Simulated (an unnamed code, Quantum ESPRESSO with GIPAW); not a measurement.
# Shieldings and field gradients in KMgH3

Aim: the magnetic shielding tensor of every site in KMgH3 and the field gradients at its nuclei.

Program: Quantum ESPRESSO with GIPAW 8.0dev (patched build). Level of theory: DFT, PBE, plane-wave PAW (pslibrary 1.0.0 recipes), scalar-relativistic, GIPAW; a patched development version of the program. Results are calculated unless marked as measured.

### Step 1. Starting point

Symmetry: Pm-3m, No. 221, cubic system. Conventional cell: a = 4.025 Å, b = 4.025 Å, c = 4.025 Å, α = 90.00°, β = 90.00°, γ = 90.00°. K has 12 H at 2.85 Å nearest. Nearest to Mg lie 6 H at 2.01 Å. H has 2 Mg at 2.01 Å and 4 K at 2.85 Å and 8 H at 2.85 Å nearest. Farther neighbours are not listed.

The cell is an entry of the Crystallography Open Database; it need not be the form that is stable at ambient conditions.

A relaxation of the hydrogen atoms beforehand (unnamed code) moved none by more than 0.003 Å.

### Step 2. Ground state

The shielding is a linear response of the occupied states, which this run provides. It is converged far beyond what an energy needs, since the response uses the wavefunctions themselves. No empty states are asked for: the response is solved without them. The D3 switch adds an energy alone and leaves the states untouched. The mesh has a spacing of 0.27 Å⁻¹ at most. The PAW files were made with ld1.x from the pslibrary 1.0.0 recipes, with GIPAW reconstruction switched on.

Input file scf.in:

```
&control
  calculation = 'scf'
  prefix = 'x'
  outdir = './tmp/'
  pseudo_dir = './'
/
&system
  ibrav = 0
  nat = 5
  ntyp = 3
  ecutwfc = 65
  ecutrho = 390
  nbnd = 11
  vdw_corr = 'grimme-d3'
  dftd3_version = 4
/
&electrons
  conv_thr = 1.0d-10
  mixing_beta = 0.7
  electron_maxstep = 100
/
ATOMIC_SPECIES
  K 39.098 K.pbe-spn-kjpaw_psl.1.0.0-gipaw.UPF
  Mg 24.305 Mg.pbe-spnl-kjpaw_psl.1.0.0-gipaw.UPF
  H 1.008 H.pbe-kjpaw_psl.1.0.0-gipaw.UPF
CELL_PARAMETERS angstrom
  4.02500000 0.00000000 0.00000000
  0.00000000 4.02500000 0.00000000
  0.00000000 0.00000000 4.02500000
ATOMIC_POSITIONS crystal
  K 0.00000000 0.00000000 0.00000000
  Mg 0.50000000 0.50000000 0.50000000
  H 0.50000000 0.50000000 0.00000000
  H 0.50000000 0.00000000 0.50000000
  H 0.00000000 0.50000000 0.50000000
K_POINTS automatic
  6 6 6 1 1 1
```

Command:

```bash
mpirun -np 2 pw.x -nk 2 -in scf.in > scf.out
```

The program printed:

```text
using ibrav=0 with symmetry is DISCOURAGED, use correct ibrav instead

     bravais-lattice index     =            0
     lattice parameter (alat)  =       7.6061  a.u.
     unit-cell volume          =     440.0421 (a.u.)^3
     number of atoms/cell      =            5
     number of atomic types    =            3
     number of electrons       =        22.00
     number of Kohn-Sham states=           11
     kinetic-energy cutoff     =      65.0000  Ry
     charge density cutoff     =     390.0000  Ry
     scf convergence threshold =      1.0E-10
     mixing beta               =       0.7000
     number of iterations used =            8  plain     mixing
     Exchange-correlation= SLA-PW-PBX-PBC
                           (   1   4   3   4   0   0   0)
[...]
K                 9.00    39.09800     K ( 1.00)
     Mg               10.00    24.30500     Mg( 1.00)
     H                 1.00     1.00800     H ( 1.00)

     48 Sym. Ops., with inversion, found
[...]
DFT-D3 Dispersion Correction (3-body terms):
       Reference C6 values for interpolation:

         atom   Coordination number   C6
         H          0.912             6.05
         H          0.000            15.18
         Mg         0.000          1366.75
         Mg         0.963           902.54
         Mg         1.950           351.12
         K          0.000          9967.00
         K          0.977           676.04

       Values used:

         atom   Coordination number  R0_AB[au]  C6      C8
         K         18.584            4.007    676.04 129074.98
         Mg        11.720            3.292    351.12  31436.69
         H          2.921            2.062      6.05     73.18
         H          2.921            2.062      6.05     73.18
         H          2.921            2.062      6.05     73.18

         Molecular C6 ( Ry / a.u.^6 ) =      2655.98

     number of k points=    10
[...]
Dense  grid:    57363 G-vectors     FFT dimensions: (  48,  48,  48)

     Smooth grid:    31343 G-vectors     FFT dimensions: (  40,  40,  40)

     Check: negative core charge=   -0.000011

     Initial potential from superposition of free atoms

     starting charge      21.9802, renormalised to      22.0000
     Starting wfcs are   16 randomized atomic wfcs

     Self-consistent Calculation

     iteration #  1     ecut=    65.00 Ry     beta= 0.70
     Davidson diagonalization with overlap
     ethr =  1.00E-02,  avg # of iterations =  2.0

     total energy              =    -258.00382444 Ry
     estimated scf accuracy    <       0.25011057 Ry

     iteration #  2     ecut=    65.00 Ry     beta= 0.70
     Davidson diagonalization with overlap
     ethr =  1.14E-03,  avg # of iterations =  2.2

     total energy              =    -258.04707529 Ry
     estimated scf accuracy    <       0.00235338 Ry

     iteration #  3     ecut=    65.00 Ry     beta= 0.70
     Davidson diagonalization with overlap
     ethr =  1.07E-05,  avg # of iterations =  5.0

     total energy              =    -258.05072311 Ry
     estimated scf accuracy    <       0.00034255 Ry

[...]
total energy              =    -258.05079129 Ry
[...]
total energy              =    -258.05079649 Ry
[...]
total energy              =    -258.05079668 Ry
[...]
iteration #  7     ecut=    65.00 Ry     beta= 0.70
     Davidson diagonalization with overlap
     ethr =  7.51E-11,  avg # of iterations =  5.0

     total energy              =    -258.05079669 Ry
     estimated scf accuracy    <          5.1E-09 Ry

     iteration #  8     ecut=    65.00 Ry     beta= 0.70
     Davidson diagonalization with overlap
     ethr =  2.32E-11,  avg # of iterations =  2.0

     End of self-consistent calculation
     [one-electron energies left out]

!    total energy              =    -258.05079669 Ry
     total all-electron energy =     -1608.559758 Ry
     estimated scf accuracy    <          3.8E-11 Ry

     The total energy is the sum of the following terms:
     one-electron contribution =    -130.72866309 Ry
     hartree contribution      =      67.08399353 Ry
     xc contribution           =     -31.01777631 Ry
     ewald contribution        =     -92.96669923 Ry
     DFT-D3 Dispersion         =      -0.05036168 Ry
     one-center paw contrib.   =     -70.37128992 Ry

     convergence has been achieved in   8 iterations
[...]
JOB DONE.
```

It converged in 8 cycles to an estimated accuracy of 4e-11 Ry, on 10 irreducible k-points.

### Step 3. Magnetic response

A uniform field breaks periodicity, so gipaw.x applies it as a wave of small q and takes the limit. It solves for the first-order states, builds the induced current and gets the field at each nucleus by Biot–Savart; the PAW spheres add what the smooth waves miss near the nuclei. pawproj makes the reconstruction use the PAW data sets' own projectors.

Input file nmr.in:

```
&inputgipaw
  job = 'nmr'
  prefix = 'x'
  tmp_dir = './tmp/'
  restart_mode = 'from_scratch'
  verbosity = 'low'
  q_gipaw = 0.01
  spline_ps = .true.
  conv_threshold = 1.0d-14
  use_nmr_macroscopic_shape = .true.
  pawproj(1) = .true.
  pawproj(2) = .true.
  pawproj(3) = .true.
/
```

Command:

```bash
mpirun -np 2 gipaw.x -nk 2 -in nmr.in > nmr.out
```

The program printed:

```text
[banner, memory and clock lines left out]
[a note of our patched build left out]

     Parallelizing q-star over 1 images

     IMPORTANT: XC functional enforced from input :
     Exchange-correlation= PBE
                           (   1   4   3   4   0   0   0)
     Any further DFT definition will be discarded
     Please, verify this is what you really want

     Check: negative core charge=   -0.000011
[...]
projs nearly linearly dependent: l=0  n1,n2= 1, 2  s=  0.99585241
[...]
projs nearly linearly dependent: l=0  n1,n2= 1, 2  s=  0.99968852
[...]
alpha_pv=    147.9575 eV

     spline_ps is .false., expect some extrapolation errors

     q-space interpolation up to    78.00 Rydberg

     GIPAW job: nmr
     NMR macroscopic correction: yes
             0.6667          0.0000          0.0000
             0.0000          0.6667          0.0000
             0.0000          0.0000          0.6667
[...]
Computing the magnetic susceptibility     isolve=0    ethr=  0.1000E-13
     Starting from scratch
     k-point #    1 of     5      pool #  1
     cdiaghg: 1 of 19 basis vectors are nearly dependent and left out; further cases are not reported
     cdiaghg: 1 of 19 basis vectors are nearly dependent and left out; further cases are not reported
[...]
cdiaghg: 1 of 18 basis vectors are nearly dependent and left out; further cases are not reported
[...]
End of magnetic susceptibility calculation

     f-sum rule (1st term):
           -18.9739          0.0000          0.0000
             0.0000        -18.9739          0.0000
             0.0000          0.0000        -18.9739

     f-sum rule (2nd term):
            -0.2321          0.0000          0.0000
             0.0000         -0.2321          0.0000
             0.0000          0.0000         -0.2321

     f-sum rule (should be   -19.2062):
           -19.2061          0.0000          0.0000
             0.0000        -19.2061          0.0000
             0.0000          0.0000        -19.2061

[... susceptibilities left out ...]
     Contributions to the NMR chemical shifts: -------------------------------

     Macroscopic shape contribution in ppm:                    6.02
             6.0179         -0.0000         -0.0000
            -0.0000          6.0179         -0.0000
            -0.0000         -0.0000          6.0179

     Core contribution in ppm:

     Atom  1  K   pos: (  0.000000  0.000000  0.000000)  core sigma:        1193.41
     Atom  2  Mg  pos: (  0.500000  0.500000  0.500000)  core sigma:         412.82
     Atom  3  H   pos: (  0.500000  0.500000  0.000000)  core sigma:           0.00
     Atom  4  H   pos: (  0.500000  0.000000  0.500000)  core sigma:           0.00
     Atom  5  H   pos: (  0.000000  0.500000  0.500000)  core sigma:           0.00

     Bare contribution in ppm:

     Atom  1  K   pos: (  0.000000  0.000000  0.000000)  bare sigma:         120.26
[...]
Atom  2  Mg  pos: (  0.500000  0.500000  0.500000)  bare sigma:         100.21
[...]
Atom  3  H   pos: (  0.500000  0.500000  0.000000)  bare sigma:          19.67
[...]
Atom  4  H   pos: (  0.500000  0.000000  0.500000)  bare sigma:          19.67
[...]
Atom  5  H   pos: (  0.000000  0.500000  0.500000)  bare sigma:          19.67
[...]
Diamagnetic contribution in ppm:

     Atom  1  K   pos: (  0.000000  0.000000  0.000000)  dia sigma:          -4.09
[...]
Atom  2  Mg  pos: (  0.500000  0.500000  0.500000)  dia sigma:         168.43
[...]
Atom  3  H   pos: (  0.500000  0.500000  0.000000)  dia sigma:           0.98
[...]
Atom  4  H   pos: (  0.500000  0.000000  0.500000)  dia sigma:           0.98
[...]
Atom  5  H   pos: (  0.000000  0.500000  0.500000)  dia sigma:           0.98
[...]
Paramagnetic contribution in ppm:

     Atom  1  K   pos: (  0.000000  0.000000  0.000000)  para sigma:        -236.84
[...]
Atom  2  Mg  pos: (  0.500000  0.500000  0.500000)  para sigma:         238.86
[...]
Atom  3  H   pos: (  0.500000  0.500000  0.000000)  para sigma:           0.00
[...]
Atom  4  H   pos: (  0.500000  0.000000  0.500000)  para sigma:           0.00
[...]
Atom  5  H   pos: (  0.000000  0.500000  0.500000)  para sigma:           0.00
[...]
Paramagnetic US occ-occ contribution in ppm:

     Atom  1  K   pos: (  0.000000  0.000000  0.000000)  para_oo sigma:          -0.43
[...]
Atom  2  Mg  pos: (  0.500000  0.500000  0.500000)  para_oo sigma:          -0.39
[...]
Atom  3  H   pos: (  0.500000  0.500000  0.000000)  para_oo sigma:           0.00
[...]
Atom  4  H   pos: (  0.500000  0.000000  0.500000)  para_oo sigma:           0.00
[...]
Atom  5  H   pos: (  0.000000  0.500000  0.500000)  para_oo sigma:           0.00
[...]
Paramagnetic US L_R Q_R contribution in ppm:

     Atom  1  K   pos: (  0.000000  0.000000  0.000000)  para_lq sigma:         112.26
[...]
Atom  2  Mg  pos: (  0.500000  0.500000  0.500000)  para_lq sigma:        -358.71
[...]
Atom  3  H   pos: (  0.500000  0.500000  0.000000)  para_lq sigma:           0.00
[...]
Atom  4  H   pos: (  0.500000  0.000000  0.500000)  para_lq sigma:           0.00
[...]
Atom  5  H   pos: (  0.000000  0.500000  0.500000)  para_lq sigma:           0.00
[...]
Total NMR chemical shifts in ppm: ---------------------------------------
     (adopting the Simpson convention for anisotropy and asymmetry)-----------

     Atom  1  K   pos: (  0.000000  0.000000  0.000000)  Total sigma:        1190.59
          1190.5888         -0.0000         -0.0000
             0.0000       1190.5888          0.0000
            -0.0000          0.0000       1190.5888

     K       1    anisotropy:     -0.00    eta:    0.0000
[...]
Atom  2  Mg  pos: (  0.500000  0.500000  0.500000)  Total sigma:         567.23
           567.2306          0.0000          0.0000
             0.0000        567.2306         -0.0000
             0.0000         -0.0000        567.2306

     Mg      2    anisotropy:      0.00    eta:    0.0000
[...]
Atom  3  H   pos: (  0.500000  0.500000  0.000000)  Total sigma:          26.67
            26.2839         -0.0000         -0.0000
            -0.0000         26.2839          0.0000
            -0.0000         -0.0000         27.4526

     H       3    anisotropy:      1.17    eta:    0.0000
[...]
Atom  4  H   pos: (  0.500000  0.000000  0.500000)  Total sigma:          26.67
[... its tensor is left out ...]
     Atom  5  H   pos: (  0.000000  0.500000  0.500000)  Total sigma:          26.67
[... its tensor is left out ...]
```

The f-sum rule is met to 1.0e-4 of 19.2 (5.2e-4 %). Converged shieldings require that this miss be small, but a small miss does not prove them.

From the symmetric part of each tensor, with principal values σ11 ≤ σ22 ≤ σ33: σ_iso is their mean, the span is σ33 − σ11 and the skew 3(σ_iso − σ22)/span. (gipaw.x prints an anisotropy in another convention.)

```csv
site,atom no.,atoms in cell,σ_iso (ppm),span (ppm),skew
K,1,1,1184.6,0.0,-
Mg,2,1,561.2,0.0,-
H,3,3,20.66,1.17,1.00
```

The printed totals hold a macroscopic shape term of 6.0 ppm, which is taken off the shieldings here and below (some reference lines add a sphere's term back, as they say). It is the term of a spherical sample, from the valence susceptibility, a rough estimate, since the susceptibility converges slowly and lacks part of the PAW terms. Differences within the crystal don't depend on it, but shieldings of different compounds can't be compared to better than a few ppm without it.

K and Mg sit on cubic site symmetry, where the tensor must be isotropic. An axis of order three or more runs through H, so two principal values coincide and the skew is ±1. In this run the largest span is that of H (site symmetry 4/mmm), with principal values 20.27, 20.27 and 21.43 ppm.

How the isotropic values are made up (ppm). The core part is that of the free atom's core; bare is the current of the smooth valence states; the last two are what the PAW spheres add to the diamagnetic and the paramagnetic current:

| site | core | bare | reconstruction, dia | reconstruction, para |
| --- | --- | --- | --- | --- |
| K | 1193.4 | 120.3 | -4.1 | -125.0 |
| Mg | 412.8 | 100.2 | 168.4 | -120.3 |
| H | 0.0 | 19.7 | 1.0 | 0.0 |

### Step 4. Electric field gradients

2H has a quadrupole moment, which couples to the field gradient and broadens the lines. The gradient is a property of the ground-state density and needs no response; it is taken from a second code that counts the whole PAW charge. C_Q = eQV_zz/h, with Q = 0.00285783 barn for 2H.

This step: DFT, PBE, plane-wave PAW, default files (PAW set soft_2), scalar-relativistic, field gradients (unnamed code), on the same atoms.

Input file input.yaml:

```yaml
crystal:
  lattice:
    - [4.025, 0.0, 0.0]
    - [0.0, 4.025, 0.0]
    - [0.0, 0.0, 4.025]
  atoms:
    - { symbol: K, position: [0.0, 0.0, 0.0] }
    - { symbol: Mg, position: [0.5, 0.5, 0.5] }
    - { symbol: H, position: [0.5, 0.5, 0.0] }
    - { symbol: H, position: [0.5, 0.0, 0.5] }
    - { symbol: H, position: [0.0, 0.5, 0.5] }
kpoints:
  mp_grid: { grid: [6, 6, 6] }
scf:
  occupations: { method: fixed }
hamiltonian:
  xc: pbe
output:
  forces: false
  stress: false
  efg: { quadrupole_moments_barn: { K: 0.0603, Mg: 0.1994, H: 0.00285783 } }
  write_density: true
  write_potential: true
  elf: true
  volumetric_format: npy
```

Command:

```bash
dft run input.yaml --threads 2 --pin off --max-ram 4096MiB --backend cpu --events-out ev --progress --plain --runs-dir out
```

The program printed:

```text
[... set-up, SCF cycles and energies left out ...]
--- PAW observables at the nuclei: V_zz in 10²¹ V/m², potentials from the cell's mean, atoms counted from 1 ---
  atom   1  K  V_zz =    -0.000000   η = 0.0000   by run symmetry: forbidden   C_q = -0.0000 MHz
  atom   2  Mg V_zz =    -0.000000   η = 0.0000   by run symmetry: forbidden   C_q = -0.0000 MHz
  atom   3  H  V_zz =    +0.495725   η = 0.0000   by run symmetry: allowed   C_q = +0.0343 MHz
  atom   4  H  V_zz =    +0.495725   η = 0.0000   by run symmetry: allowed   C_q = +0.0343 MHz
  atom   5  H  V_zz =    +0.495725   η = 0.0000   by run symmetry: allowed   C_q = +0.0343 MHz
--- Band table (eV; the first three rows and the last of 20) ---
  k-point 0: bands = ["-71.1909", "-37.9435", "-37.9435", "-37.9435", "-25.8835", "-9.3417", "-9.3417", "-9.3417", "-2.3817", "2.5983", "2.5983", "8.9035", "8.9035", "8.9035", "11.2060", "11.2060"]
  k-point 1: bands = ["-71.1909", "-37.9439", "-37.9435", "-37.9435", "-25.8805", "-9.4046", "-9.3367", "-9.3367", "-2.1212", "2.1769", "2.6970", "8.8025", "8.8025", "9.0539", "10.5265", "11.4708"]
  k-point 2: bands = ["-71.1909", "-37.9447", "-37.9434", "-37.9434", "-25.8745", "-9.5256", "-9.3266", "-9.3266", "-1.4187", "1.1590", "2.9154", "8.5887", "8.5887", "9.4651", "9.7870", "12.0058"]
  k-point 19: bands = ["-71.1908", "-37.9449", "-37.9449", "-37.9449", "-25.8496", "-9.4759", "-9.4759", "-9.4759", "0.9875", "0.9875", "0.9875", "5.4893", "8.7927", "8.7927", "8.7927", "13.2323"]

[the lines on potentials at the nuclei are left out]
```

Run time: 1.2 s. Hardware: 2 threads; peak memory 0.31 GiB; 2 s of CPU time.

gipaw.x (job efg) gives them too; on PAW files it lacks the augmentation charge of neighbouring atoms. V_zz in 10²¹ V/m²:

```csv
site,unnamed code,gipaw.x,"η_Q, first","η_Q, second"
H,0.496,2.985,0.00,0.00
```

Among gradients over 0.05 the ratio is farthest from one on H, by 502 %; the first column is used below.

### Step 5. NMR parameters by site

Covalently bonded atoms count as neighbours within 1.18 times the sum of their radii. Otherwise a cation's neighbours lie within 1.2 times its shortest bond (1.3 for large cations, each anion's radius taken off where they differ), and an anion's are the cations that count it.

```csv
site,atom no.,atoms in cell,surroundings,bonds (Å),σ_iso (ppm),C_Q (MHz),η_Q
K,1,1,KH12,2.846,1184.6,0.00,0.00
Mg,2,1,MgH6,2.012,561.2,0.00,0.00
H,3,3,bound to Mg2K4,2.01 to 2.85,20.66,0.034,0.00
```

### Step 6. Result

Each row names what was changed: another cutoff tests the basis; another cell volume at fixed fractional coordinates shows the pull of bond length; another mesh tests the sampling of the zone.

Changes of σ_iso (ppm) against the run above (PBE, cutoffs 65 and 390 Ry, mesh 6×6×6).

| run | f-sum miss | K | Mg | H |
| --- | --- | --- | --- | --- |
| cutoffs 80 and 480 Ry | 0.0020 | -0.1 | -0.6 | +0.01 |
| volume × 0.960 | 2.0e-4 | -8.8 | -4.2 | +0.03 |
| mesh 4×4×4 (coarse on purpose) | 0.0066 | +0.0 | +0.8 | +0.01 |

The largest move is -8.8 ppm, on K, from volume × 0.960.

### Step 7. Results

```json
{
  "1H shielding without shape term": "20.66 ppm",
  "2H size of C_Q": "0.034 MHz",
  "25Mg shielding without shape term": "561.2 ppm",
  "39K shielding without shape term": "1184.6 ppm"
}
```

In words: 1H has one site (bound to Mg2K4), with isotropic shielding 20.66 ppm (shape term left out). A shift needs a reference, δ = σ_ref − σ, fixed on measured compounds; for 1H of this kind at this level too few were at hand, or they scattered too widely about a line, so none is given. Going to cutoffs 80 and 480 Ry changes no isotropic shielding by more than 0.65 ppm, so the main run is converged in that respect. A finer mesh was not carried through on these files. The run with mesh 4×4×4 is off by 0.0086 ppm on H, and by 0.76 ppm at most. Hydrogen's values are less sure: spans of ¹H carry errors of some ppm on PAW files, the bulk susceptibility matters on its narrow scale, and it is treated as a fixed classical nucleus at 0 K. This build of gipaw.x prints that it is not audited and that its numbers are no references by themselves. It also reports spline_ps as false although the input sets it; why was not traced.

[Banner, clock, file and message-heading lines were taken out of the pw.x and gipaw.x logs.]

[Logs are printed without paths, hosts, clocks, repeated set-up lines and the standing remarks that a program may print on its own settings, such as how far it seeks lower states.]

[Hosts, paths, dates, database ids (printed as entryN), source tags and the programs' standing remarks are cut or masked in the printed files.]

[Where no reference line passes its bar on scatter, no shift is given, so a measured shift of this compound may stand uncompared.]
